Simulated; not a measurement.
**C_i (6-fold void) in C (Fd-3m), charge −1**

One charge state (−1) of a self-interstitial in C (Fd-3m), run in a cell of 54 host atoms with 1 C put in.

Program: an electronic-structure code. Level of theory: plane-wave PAW DFT, PBEsol; relaxation and single points of a defect supercell at fixed charge in a uniform background. Results are calculated unless marked as measured.

**1. The structure**

The cell holds 55 atoms: 55 C. Cell: a = 7.539 Å, b = 7.539 Å, c = 7.539 Å, α = 60.0°, β = 60.0°, γ = 60.0°. It derives from C (space group Fd-3m). Nearest the centre at fractional (0.708, 0.208, 0.208): C55 at 0.00 Å, C38 at 1.47 Å, C39 at 1.47 Å, C43 at 1.47 Å, C44 at 1.47 Å, C40 at 1.47 Å, C45 at 1.47 Å, C26 at 2.31 Å. The cell carries charge −1.

As a file:

```xyz
55
Lattice="0.0000 5.3306 5.3306 5.3306 0.0000 5.3306 5.3306 5.3306 0.0000" Properties=species:S:1:pos:R:3 pbc="T T T"
C     0.0000    0.0000    0.0000
C     0.8884    0.8884    0.8884
C     1.7769    1.7769    0.0000
C     2.6653    2.6653    0.8884
C     3.5538    3.5538    0.0000
C     4.4422    4.4422    0.8884
C     1.7769    0.0000    1.7769
C     2.6653    0.8884    2.6653
C     3.5538    1.7769    1.7769
C     4.4422    2.6653    2.6653
C     5.3306    3.5538    1.7769
C     6.2191    4.4422    2.6653
C     3.5538    0.0000    3.5538
C     4.4422    0.8884    4.4422
C     5.3306    1.7769    3.5538
C     6.2191    2.6653    4.4422
C     7.1075    3.5538    3.5538
C     7.9960    4.4422    4.4422
C     0.0000    1.7769    1.7769
C     0.8884    2.6653    2.6653
C     1.7769    3.5538    1.7769
C     2.6653    4.4422    2.6653
C     3.5538    5.3306    1.7769
C     4.4422    6.2191    2.6653
C     1.7769    1.7769    3.5538
C     2.6653    2.6653    4.4422
C     3.5538    3.5538    3.5538
C     4.4422    4.4422    4.4422
C     5.3306    5.3306    3.5538
C     6.2191    6.2191    4.4422
C     3.5538    1.7769    5.3306
C     4.4422    2.6653    6.2191
C     5.3306    3.5538    5.3306
C     6.2191    4.4422    6.2191
C     7.1075    5.3306    5.3306
C     7.9960    6.2191    6.2191
C     0.0000    3.5538    3.5538
C     0.8884    4.4422    4.4422
C     1.7769    5.3306    3.5538
C     2.6653    6.2191    4.4422
C     3.5538    7.1075    3.5538
C     4.4422    7.9960    4.4422
C     1.7769    3.5538    5.3306
C     2.6653    4.4422    6.2191
C     3.5538    5.3306    5.3306
C     4.4422    6.2191    6.2191
C     5.3306    7.1075    5.3306
C     6.2191    7.9960    6.2191
C     3.5538    3.5538    7.1075
C     4.4422    4.4422    7.9960
C     5.3306    5.3306    7.1075
C     6.2191    6.2191    7.9960
C     7.1075    7.1075    7.1075
C     7.9960    7.9960    7.9960
C     2.2211    4.8864    4.8864
```

The host's dielectric constants go in as inputs: 5.87 for the electrons alone, 5.87 with the ions, from a response run on this crystal (DFPT, PBEsol) at that run's own cell.

The cell's shortest repeat is 7.5 Å.

Spin is on, and the cell's moment is fixed at 1 μB.

**2. Relaxation, PBEsol**

Random displacements of about 0.05 Å break the site symmetry at the start, so that the relaxation can reach a distorted minimum if there is one. Forces are taken on a 2×2×2 shifted mesh. The cell holds 1 electron more than the neutral one, with a uniform background that keeps it neutral on the whole. The electron count is odd, so at least one spin is unpaired; this run locks the moment at 1 μB.

File qm1_M1.relax/input.yaml:

```yaml
crystal:
  lattice:
    - [0.0, 1.77688093, 1.77688093]
    - [1.77688093, 0.0, 1.77688093]
    - [1.77688093, 1.77688093, 0.0]
  atoms:
    - { symbol: C, position: [0.0, 0.0, 0.0] }
    - { symbol: C, position: [0.25, 0.25, 0.25] }
  supercell: [3, 3, 3]
  defects:
    - { interstitial: { symbol: C, position: [0.708333, 0.208333, 0.208333] } }
total_charge: -1
basis:
  ecutwfc: 420
  xc_grid: 2
hamiltonian:
  xc: pbesol
  pseudopotentials: { kind: paw, paw: { folder: soft_1 }, xc_functional: pbe }
kpoints:
  mp_grid: { grid: [2, 2, 2], shift: [0.5, 0.5, 0.5] }
magnetization:
  spin_polarized: true
  initial_magnetization: 1
  spin_locking: { lock_magnetization: hard }
scf:
  occupations: { method: fixed }
  max_iter: 60
output:
  forces: true
  charged_corrections: { epsilon: 5.87, static_epsilon: 5.87 }
relax:
  f_tol: 0.02
  max_steps: 80
  random_displacement: { amplitude: 0.05, seed: 5687 }
checkpoint:
  write: "../qm1_M1.relax.run"
  compress: false
  write_wavefunctions: true
  write_every: 100000
```

On the command line:

```
$ dft run input.yaml --threads 4 --pin off --max-ram 15073MiB --backend cpu --events-out ev --progress --plain --runs-dir out
```

Numbers of over 12 decimals in the logs are rounded to 6 here.

Log:

```text
[... repeated set-up lines and file paths are left out, and long positions are rounded to six places ...]
Engine: dft, x86_64-unknown-linux-gnu
Pseudopotentials: kind: paw
Pseudopotential: C, paw, valence charge 4, recommended cutoff 420 eV (normal), soft_1/C.paw
Functional definition: PBEsol
  exchange = pbesol_x
  correlation = pbesol_c
Crystal: 55 atoms, lattice volume = 302.948 Å³
Basis set: ecut = 420 eV, 5961 PW (Γ), exchange–correlation on 108×108×108 points (8 copies of the dense FFT grid, shifted against one another)
Bands: 166, of which v1, the nominal top of the filled ones, is band 111 counted from 1 (110 counted from 0)
Symmetry: 1 space group operations
k-points: 4 of 8 (time reversal used)
Non-local potential: C, projectors of the file, l = 0: 2, l = 1: 2, l = 2: 1
PAW form: soft (Blöchl's): semilocal exchange-correlation on the pseudo side does not see the compensation charge
PAW frozen core: C, regenerated for the run's functional, and the local potential with it (the file was generated under x = pbe(κ = 0.804, μ = 0.219515), c = pbe(β = 0.066725))
PAW one-centre angular grid: C, 110 points (default); XC on 64 Gauss nodes
Initial density: superposition of atomic densities (chi_scale 0.1, normalization cell)
Starting moments: Σ|m| = 1 μB on 55 of 55 sites
Initial wavefunctions: pseudopotential atomic-orbital guess
Functional: x = pbesol(κ = 0.804, μ = 0.123457), c = pbesol(β = 0.046)
SCF iter   1: F=—  HF=-13541.864951 eV  |F-HF|=—  |Δ(HF+E_count)|=         —  Δρ=7.03e-2 (↑7.03e-2 ↓6.97e-2)  dr2=4.37e1  dr2_m=4.98e-2  M=1.000 μB ∫|m|=1.000 μB  β_m=0.30  ethr=3.10e-3  ⟨swp⟩=4.2  Hψ=4588  notcnv=0  defer=406
preconditioner: auto → Resta (q_TF=auto, 2.589 Å⁻¹)  ε∞=4.4  [insulator: Δε(μ)=0.258 eV  Ē_g=17.240 eV  n_scr=88 (ndim 8)  ℏωp=31.7 eV  f_vac=0.000  ε∞_Penn≈4.4]
spin=Collinear: Resta preconditioning applied to the charge; magnetization (m = ρ↑ − ρ↓) channel mixes plain (no charge-response kernel on spin).
SCF iter   2: F=—  HF=-13534.135178 eV  |F-HF|=—  |Δ(HF+E_count)|=    7.73e0  Δρ=5.02e-2 (↑5.02e-2 ↓5.01e-2)  dr2=2.21e1  dr2_m=1.98e-2  M=1.000 μB ∫|m|=1.000 μB  β_m=0.65  ethr=3.10e-3  ⟨swp⟩=3.9  Hψ=2305  notcnv=0  defer=424
SCF iter   3: F=—  HF=-13525.827550 eV  |F-HF|=—  |Δ(HF+E_count)|=    8.31e0  Δρ=4.87e-3 (↑4.87e-3 ↓4.83e-3)  dr2=2.37e-1  dr2_m=1.77e-4  M=1.000 μB ∫|m|=1.007 μB  β_m=0.66  ethr=3.10e-3  ⟨swp⟩=3.0  Hψ=2096  notcnv=0  defer=423
SCF iter   4: F=—  HF=-13525.829074 eV  |F-HF|=—  |Δ(HF+E_count)|=   1.52e-3  Δρ=1.94e-3 (↑1.92e-3 ↓1.94e-3)  dr2=2.27e-2  dr2_m=7.95e-5  M=1.000 μB ∫|m|=1.009 μB  β_m=0.81  ethr=1.07e-4  ⟨swp⟩=3.5  Hψ=1884  notcnv=0  defer=423
SCF iter   5: F=—  HF=-13525.845849 eV  |F-HF|=—  |Δ(HF+E_count)|=   1.68e-2  Δρ=6.38e-4 (↑5.92e-4 ↓6.38e-4)  dr2=7.70e-3  dr2_m=1.14e-5  M=1.000 μB ∫|m|=1.010 μB  β_m=0.73  ethr=1.03e-5  ⟨swp⟩=3.5  Hψ=1910  notcnv=0  defer=428
SCF iter   6: F=—  HF=-13525.845200 eV  |F-HF|=—  |Δ(HF+E_count)|=   6.49e-4  Δρ=1.22e-4 (↑1.17e-4 ↓1.22e-4)  dr2=1.85e-4  dr2_m=1.33e-6  M=1.000 μB ∫|m|=1.010 μB  β_m=0.75  ethr=3.49e-6  ⟨swp⟩=2.6  Hψ=1546  notcnv=0  defer=428
SCF iter   7: F=—  HF=-13525.845255 eV  |F-HF|=—  |Δ(HF+E_count)|=   5.49e-5  Δρ=3.85e-5 (↑3.85e-5 ↓3.78e-5)  dr2=6.30e-6  dr2_m=2.13e-7  M=1.000 μB ∫|m|=1.010 μB  β_m=0.86  ethr=4.52e-9  ⟨swp⟩=2.9  Hψ=4115  notcnv=0
SCF iter   8: F=—  HF=-13525.845263 eV  |F-HF|=—  |Δ(HF+E_count)|=   8.02e-6  Δρ=9.08e-6 (↑7.93e-6 ↓9.08e-6)  dr2=7.21e-7  dr2_m=3.30e-8  M=1.000 μB ∫|m|=1.010 μB  β_m=0.81  ethr=2.85e-9  ⟨swp⟩=3.0  Hψ=3099  notcnv=0
SCF iter   9: F=-13525.845263 eV  HF=-13525.845263 eV  |F-HF|=1.58e-8  |Δ(HF+E_count)|=   3.47e-8  Δρ=2.44e-6 (↑2.44e-6 ↓2.24e-6)  dr2=3.63e-8  dr2_m=8.59e-9  M=1.000 μB ∫|m|=1.010 μB  ethr=3.26e-10  ⟨swp⟩=3.0  Hψ=2292  notcnv=0
SCF 1 converged in 9 iterations: F = -13525.845263 eV  dr2 = 3.63e-8
  greatest PAW one-centre occupation: 0.739 electrons in one spin orbital (limit 2), on the C atom at site 54 (counted from 0), in its partial waves of l = 0
relax step   1: F+E_penalty+E_count = -13525.84526333 eV  Δ(F+E_penalty+E_count) = +0.000e0 eV  max|allowed force component| = 5.972e0 eV/Å  Δτ_max = 0.0000 Å  (9 SCF iters, dr2 threshold 1.00e-5 eV, accepted)
[... the SCF cycles and remarks between the steps are left out from here to the last step ...]
relax step   2: F+E_penalty+E_count = -13529.41241628 eV  Δ(F+E_penalty+E_count) = -3.567e0 eV  max|allowed force component| = 3.915e0 eV/Å  Δτ_max = 0.0737 Å  (7 SCF iters, dr2 threshold 1.00e-4 eV, accepted)
relax step   3: F+E_penalty+E_count = -13532.63789005 eV  Δ(F+E_penalty+E_count) = -3.225e0 eV  max|allowed force component| = 6.507e0 eV/Å  Δτ_max = 0.2000 Å  (8 SCF iters, dr2 threshold 1.00e-4 eV, accepted)
relax step   4: F+E_penalty+E_count = -13533.94879515 eV  Δ(F+E_penalty+E_count) = -1.311e0 eV  max|allowed force component| = 3.914e0 eV/Å  Δτ_max = 0.2000 Å  (8 SCF iters, dr2 threshold 1.00e-4 eV, accepted)
relax step   5: F+E_penalty+E_count = -13533.86964363 eV  Δ(F+E_penalty+E_count) = +7.915e-2 eV  max|allowed force component| = 1.107e1 eV/Å  Δτ_max = 0.1956 Å  (8 SCF iters, dr2 threshold 1.00e-4 eV, rejected (line search))
relax step   6: F+E_penalty+E_count = -13535.00508110 eV  Δ(F+E_penalty+E_count) = -1.056e0 eV  max|allowed force component| = 2.581e0 eV/Å  Δτ_max = 0.0953 Å  (11 SCF iters, accepted)
relax step   7: F+E_penalty+E_count = -13535.93782798 eV  Δ(F+E_penalty+E_count) = -9.327e-1 eV  max|allowed force component| = 2.411e0 eV/Å  Δτ_max = 0.1000 Å  (8 SCF iters, dr2 threshold 1.00e-4 eV, accepted)
relax step   8: F+E_penalty+E_count = -13537.16163421 eV  Δ(F+E_penalty+E_count) = -1.224e0 eV  max|allowed force component| = 1.989e0 eV/Å  Δτ_max = 0.1500 Å  (9 SCF iters, dr2 threshold 1.00e-4 eV, accepted)
relax step   9: F+E_penalty+E_count = -13537.63225214 eV  Δ(F+E_penalty+E_count) = -4.706e-1 eV  max|allowed force component| = 1.933e0 eV/Å  Δτ_max = 0.2000 Å  (7 SCF iters, dr2 threshold 1.00e-4 eV, accepted)
relax step  10: F+E_penalty+E_count = -13537.79539019 eV  Δ(F+E_penalty+E_count) = -1.631e-1 eV  max|allowed force component| = 3.816e-1 eV/Å  Δτ_max = 0.0544 Å  (8 SCF iters, dr2 threshold 1.00e-4 eV, accepted)
relax step  11: F+E_penalty+E_count = -13537.80858039 eV  Δ(F+E_penalty+E_count) = -1.319e-2 eV  max|allowed force component| = 2.560e-1 eV/Å  Δτ_max = 0.0500 Å  (9 SCF iters, dr2 threshold 9.10e-6 eV, accepted)
relax step  12: F+E_penalty+E_count = -13537.81058753 eV  Δ(F+E_penalty+E_count) = -2.007e-3 eV  max|allowed force component| = 1.705e-1 eV/Å  Δτ_max = 0.0091 Å  (8 SCF iters, dr2 threshold 4.09e-6 eV, accepted)
relax step  13: F+E_penalty+E_count = -13537.81266479 eV  Δ(F+E_penalty+E_count) = -2.077e-3 eV  max|allowed force component| = 5.315e-2 eV/Å  Δτ_max = 0.0091 Å  (7 SCF iters, dr2 threshold 1.29e-5 eV, accepted)
relax step  14: F+E_penalty+E_count = -13537.81280903 eV  Δ(F+E_penalty+E_count) = -1.442e-4 eV  max|allowed force component| = 2.404e-2 eV/Å  Δτ_max = 0.0030 Å  (8 SCF iters, accepted)
SCF iter   1: F=—  HF=-13537.813038 eV  |F-HF|=—  |Δ(HF+E_count)|=         —  Δρ=7.71e-5 (↑7.71e-5 ↓6.01e-5)  dr2=4.36e-5  dr2_m=2.09e-6  M=1.000 μB ∫|m|=1.036 μB  β_m=0.30  ethr=2.19e-7  ⟨swp⟩=5.0  Hψ=2557  notcnv=0  defer=400
SCF iter   2: F=—  HF=-13537.812855 eV  |F-HF|=—  |Δ(HF+E_count)|=   1.83e-4  Δρ=5.29e-5 (↑5.29e-5 ↓3.62e-5)  dr2=1.80e-5  dr2_m=8.86e-7  M=1.000 μB ∫|m|=1.036 μB  β_m=0.55  ethr=1.97e-8  ⟨swp⟩=2.0  Hψ=1404  notcnv=0  defer=388
SCF iter   3: F=—  HF=-13537.812850 eV  |F-HF|=—  |Δ(HF+E_count)|=   5.04e-6  Δρ=3.65e-5 (↑1.12e-5 ↓3.65e-5)  dr2=6.62e-6  dr2_m=7.55e-7  M=1.000 μB ∫|m|=1.036 μB  β_m=0.44  ethr=8.13e-9  ⟨swp⟩=3.0  Hψ=1656  notcnv=0  defer=388
SCF iter   4: F=—  HF=-13537.812850 eV  |F-HF|=—  |Δ(HF+E_count)|=   5.56e-7  Δρ=5.14e-6 (↑5.14e-6 ↓4.66e-6)  dr2=1.14e-7  dr2_m=1.66e-8  M=1.000 μB ∫|m|=1.036 μB  β_m=0.67  ethr=2.99e-9  ⟨swp⟩=2.0  Hψ=1043  notcnv=0  defer=388
iter 5 did not close the SCF: its close was put off for a magnetic moment that had not settled (scf_convergence_deferred on its scf_iter line)
SCF iter   5: F=-13537.812850 eV  HF=-13537.812850 eV  |F-HF|=3.72e-9  |Δ(HF+E_count)|=   1.04e-8  Δρ=1.52e-6 (↑1.06e-6 ↓1.52e-6)  dr2=1.09e-8  dr2_m=1.83e-9  M=1.000 μB ∫|m|=1.036 μB  β_m=0.72  ethr=4.52e-11  ⟨swp⟩=4.0  Hψ=3228  notcnv=0
SCF iter   6: F=-13537.812850 eV  HF=-13537.812850 eV  |F-HF|=4.77e-10  |Δ(HF+E_count)|=  5.38e-10  Δρ=6.60e-7 (↑2.41e-7 ↓6.60e-7)  dr2=1.37e-9  dr2_m=4.02e-10  M=1.000 μB ∫|m|=1.036 μB  ethr=4.91e-12  ⟨swp⟩=1.0  Hψ=2939  notcnv=0
SCF 15 converged in 6 iterations: F = -13537.812850 eV  dr2 = 1.37e-9
relax step  15: F+E_penalty+E_count = -13537.81284982 eV  Δ(F+E_penalty+E_count) = -4.079e-5 eV  max|allowed force component| = 1.518e-2 eV/Å  Δτ_max = 0.0013 Å  (6 SCF iters, accepted)
NSCF: frozen V_eff on 4 k-points
the band table was solved once a step of the walk had ended and its energy, with any forces and stress, was formed, with the checks that follow a solve (7147 applications of the Hamiltonian). They found nothing against the state; [...]
SCF converged after 6 iterations
Stability checked in part: among states of this total moment the steps that led to this state did not find it unstable. No probe was made; neither looks for a lower state of another moment (fixed_total_moment; see scf.lower_state_search)
Magnetization: 1.0000 μB (111.0000 up, 110.0000 down)
Absolute magnetization: 1.0361 μB (∫|ρ↑−ρ↓|, with the PAW one-centre terms)
Spin contamination: 0.0063 ħ² per cell (⟨S²⟩ above its minimum at these occupations)
Per-site moments (μB) at R_I (Å): [(0.000556246, 0.632931), (0.00148374, 0.629131), (0.0074738, 0.606020), [... 52 left out ...]
Free energy (F): -13537.812850 eV
Harris-Foulkes:  -13537.812850 eV  (|F-HF|=4.77e-10)
Internal energy: -13537.812850 eV  (E = F + TS)
E sigma→0 (E₀):  -13537.812850 eV
Fermi energy:    17.288162 (↑ 16.928276, ↓ 17.288162) eV
--- Per-component energies (eV) ---
  E_band       = 1043.603786
  E_kinetic    = 5029.687271
  E_local      = -3047.957232  (includes V_loc(G=0)·N_el)
  E_nonlocal   = 1279.708621
  E_hartree    = 742.768349
  E_xc         = -2635.167624
  E_vxc        = -3266.182204  (∫ρ·V_xc dr)
  E_paw        = -5290.829317  (= ΣΔE_a)
  E_vpaw       = -437.190460  (= ΣTr[D̂ρ^β])
  E_aug_tail   = 0.001090  (compensation charges beyond the density's cutoff)
  E_ewald      = -9617.184533
  E_core_change = 1.160527  (= ΣΔE_core)
  E_smearing   = -0.000000  (= −TS)
  E_closure    = -0.000000  (closes the sum)
  E_deformation_potential = -22.212127  (in the stress; not in F)
  Σ components = -13537.812850   (vs F -13537.812850, Δ=0.00e0)
--- Forces (eV/Å), atoms counted from 1 ---
  atom   1  C      0.00072581     0.00074579     0.00110424
  atom   2  C     -0.00042957     0.00012059    -0.00033633
  [... 19 atoms left out ...]
  atom  22  C      0.00086452    -0.00160445     0.00040853
  [... 3 atoms left out ...]
  atom  26  C      0.00179949     0.00075113    -0.00035882
  [... 11 atoms left out ...]
  atom  38  C     -0.00011857     0.00006199     0.00110137
  atom  39  C      0.00071713     0.00003165     0.00033949
  atom  40  C      0.00209158     0.00342591     0.00193804
  [... 2 atoms left out ...]
  atom  43  C     -0.00114138    -0.00237714    -0.00113042
  atom  44  C      0.00024447     0.00239411     0.00788960
  atom  45  C     -0.00376288     0.00984007    -0.01518437
  [... 9 atoms left out ...]
  atom  55  C      0.00135682    -0.01231264    -0.00394578
  max |Σ_I F_I| component: 2.29e-5 eV/Å
--- Charged-cell corrections in eV (Makov–Payne, q = -1.000 e, ε = 5.870) ---
  F (periodic)     = -13537.812850  (uncorrected; the corrections below are reported, never added to it)
  E_corr1          = +0.527473  (monopole, q²α_M/2εL)
  F Makov-Payne    = -13537.285377  (F + E_corr1; no measured alignment; for a localised charge, not one spread in a band: unchecked)
  no potential alignment in this run, which stands beside a crystal: run the host's input off dft write-host-input, and read the two finished runs by dft place-levels (neither reads a slab, a wire or a sheet, whose cell leaves a vacuum)
--- Band table (eV; the first three rows and the last of 8) ---
  k-point 0 ↑: bands = ["-7.9716", "-6.4562", "-5.4608", "-5.4536", [... 158 left out ...] "24.9327", "24.9513", "25.0769", "25.3199"]
  k-point 1 ↑: bands = ["-7.4626", "-6.9591", "-6.4300", "-5.9337", [... 158 left out ...] "24.0671", "24.1344", "24.2473", "24.3176"]
  [... further k-points left out ...]
--- Relaxed structure (15 steps of the walk, 14 accepted, 0 SCFs on fresh bases) ---
  F+E_penalty+E_count = -13537.81284982 eV   max|allowed force component| = 1.518e-2 eV/Å
  atoms:
    - { symbol: C, position: [0.004458, -0.004863, -0.006316] }
    - { symbol: C, position: [0.092062, 0.076593, 0.074918] }
    [... 19 atoms left out ...]
    - { symbol: C, position: [0.421792, 0.084073, 0.412814] }
    [... 3 atoms left out ...]
    - { symbol: C, position: [0.420556, 0.414733, 0.081432] }
    [... 11 atoms left out ...]
    - { symbol: C, position: [0.754357, 0.076305, 0.075049] }
    - { symbol: C, position: [0.673437, -0.011653, 0.327393] }
    - { symbol: C, position: [0.773136, 0.054888, 0.401401] }
    [... 2 atoms left out ...]
    - { symbol: C, position: [0.672085, 0.328621, -0.014292] }
    - { symbol: C, position: [0.768068, 0.402818, 0.053249] }
    - { symbol: C, position: [0.608030, 0.392780, 0.389873] }
    [... 9 atoms left out ...]
    - { symbol: C, position: [0.728058, 0.271409, 0.269885] }
```

Run time: 2.2 min. Hardware: 4 threads of Intel Xeon Platinum 8375C at 2.90GHz (Ice Lake), shared host; peak memory 1.6 GiB.

Step by step:

```
step  energy less that of the first step (eV)  largest force component (eV/Å)
   1                                   0.0000                          5.9717
   2                                  -3.5672                          3.9146
   3                                  -6.7926                          6.5073
   4                                  -8.1035                          3.9137
   5                                  -8.0244                         11.0658
   6                                  -9.1598                          2.5807
   7                                 -10.0926                          2.4113
   8                                 -11.3164                          1.9891
   9                                 -11.7870                          1.9326
  10                                 -11.9501                          0.3816
  11                                 -11.9633                          0.2560
  12                                 -11.9653                          0.1705
  13                                 -11.9674                          0.0532
  14                                 -11.9675                          0.0240
  15                                 -11.9676                          0.0152
```

Relaxation step 5 was tried and not accepted.

The atoms that moved most (Å, from the sites as typed, ahead of the random displacement, the mean shift of all atoms taken out):

```
atom      dx      dy      dz  length
 C55   0.666   0.435   0.435   0.906
 C45   0.620  -0.010  -0.002   0.620
 C44  -0.233  -0.062   0.016   0.242
 C40  -0.232   0.044  -0.035   0.238
 C28   0.183  -0.060  -0.032   0.196
 C46   0.185   0.047   0.018   0.192
 C43  -0.100  -0.046  -0.003   0.110
  C3  -0.098   0.028  -0.014   0.103
```

The largest force component ends at 0.0152 eV/Å, within the tolerance of 0.02 eV/Å. The energy fell by 11.97 eV, counted from the randomly displaced start.

Neighbours of C55 at the end:

```
atom  distance (Å)
 C45         1.287
 C40         1.388
 C44         1.388
 C39         2.165
  C7         2.165
 C28         2.176
 C43         2.180
  C3         2.180
 C46         2.182
```

Among the bonds that opened: C45–C44 1.54 to 2.18 Å; C45–C40 1.54 to 2.18 Å.

(Continued in part 2 of 2.)

[Logs are printed without paths, hosts, clocks, repeated set-up lines and the standing remarks that a program may print on its own settings, such as how far it seeks lower states.]

[Hosts, paths, dates, database ids (printed as entryN), source tags and the programs' standing remarks are cut or masked in the printed files.]

[A defect's name tells the site on which it was built; relaxed atoms can leave that site.]

[For some hosts the program warned that the k-mesh of the response run may be too coarse for force constants and the static dielectric constant; such warnings are not shown here.]
